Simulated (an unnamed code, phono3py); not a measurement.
# Calculated records

```xyz
2
Lattice="0.000 2.732 2.732 2.732 0.000 2.732 2.732 2.732 0.000" Properties=species:S:1:pos:R:3 pbc="T T T" subject="Heat carried by phonons in NaCl (Fm-3m)" method="DFT LDA, scalar-relativistic, plane waves, PAW; PAW set soft_1" program="unnamed code" settings_of_one_run="cutoff 420 eV, 6×6×6 k-mesh, fixed occupations, search for lower states off, third order supercell 3×3×3, pair cutoff 4.014 Å, distances inside cutoff 2, atoms in the supercell 54, q-mesh of the transport sums 19×19×19, isotopes natural, dipole term asked on, 6×6×6 q-mesh, PAW set soft 1" cost="7 runs, 19 min in all on 8 threads of Arm Neoverse V2, shared host (the runs of this entry)" notes="The database entry behind the starting cell differs from later determinations by our own check (an axis about 0.4 % short against later determinations). The program’s warnings: rigid motions undeclared and third order batch solves more supercells. The first rung (16 atoms, cutoff 2.88 Å) gave 12.6 W/(m K) by relaxation time for 0.19 times the cost of the last; short cutoffs miss scattering channels and can err either way, and the meshes changed too. A measured thermal conductivity near room temperature is 7.1 W/m/K (arXiv:1611.05714); the calculated 11.7 W/m/K differs by +64 %. The relaxed cell is 8 % smaller in volume than the database cell, which stiffens most phonons and usually raises κ; no run here tested that. Four-phonon, defect and boundary scattering, which are left out, would lower the calculated value; thermal expansion is left out too. The conductivities include the coherence part between close branches; the shares for grains, isotopes, branches and paths are of the relaxation-time populations alone. Cubic couplings among atoms farther apart than the pair cutoff are dropped, and neither the cutoff nor the q-mesh was shown to be converged here." highest_frequency="269.7 cm⁻¹" debye_temperature_from_the_second_moment="302 K" kappa_at_300_k_relaxation_time="9.801 W/m/K" kappa_at_300_k_full_solution="11.65 W/m/K" mean_free_path_at_half_of_kappa="13.8 nm" share_of_kappa_above_the_three_lowest_branches="0.102"
Na    0.000    0.000    0.000
Cl    2.732    2.732    2.732
```

[Logs are printed without paths, hosts, clocks, repeated set-up lines and the standing remarks that a program may print on its own settings, such as how far it seeks lower states.]

[Hosts, paths, dates, database ids (printed as entryN), source tags and the programs' standing remarks are cut or masked in the printed files.]

[A step with changed settings may run another functional than the one named; its input shows which.]
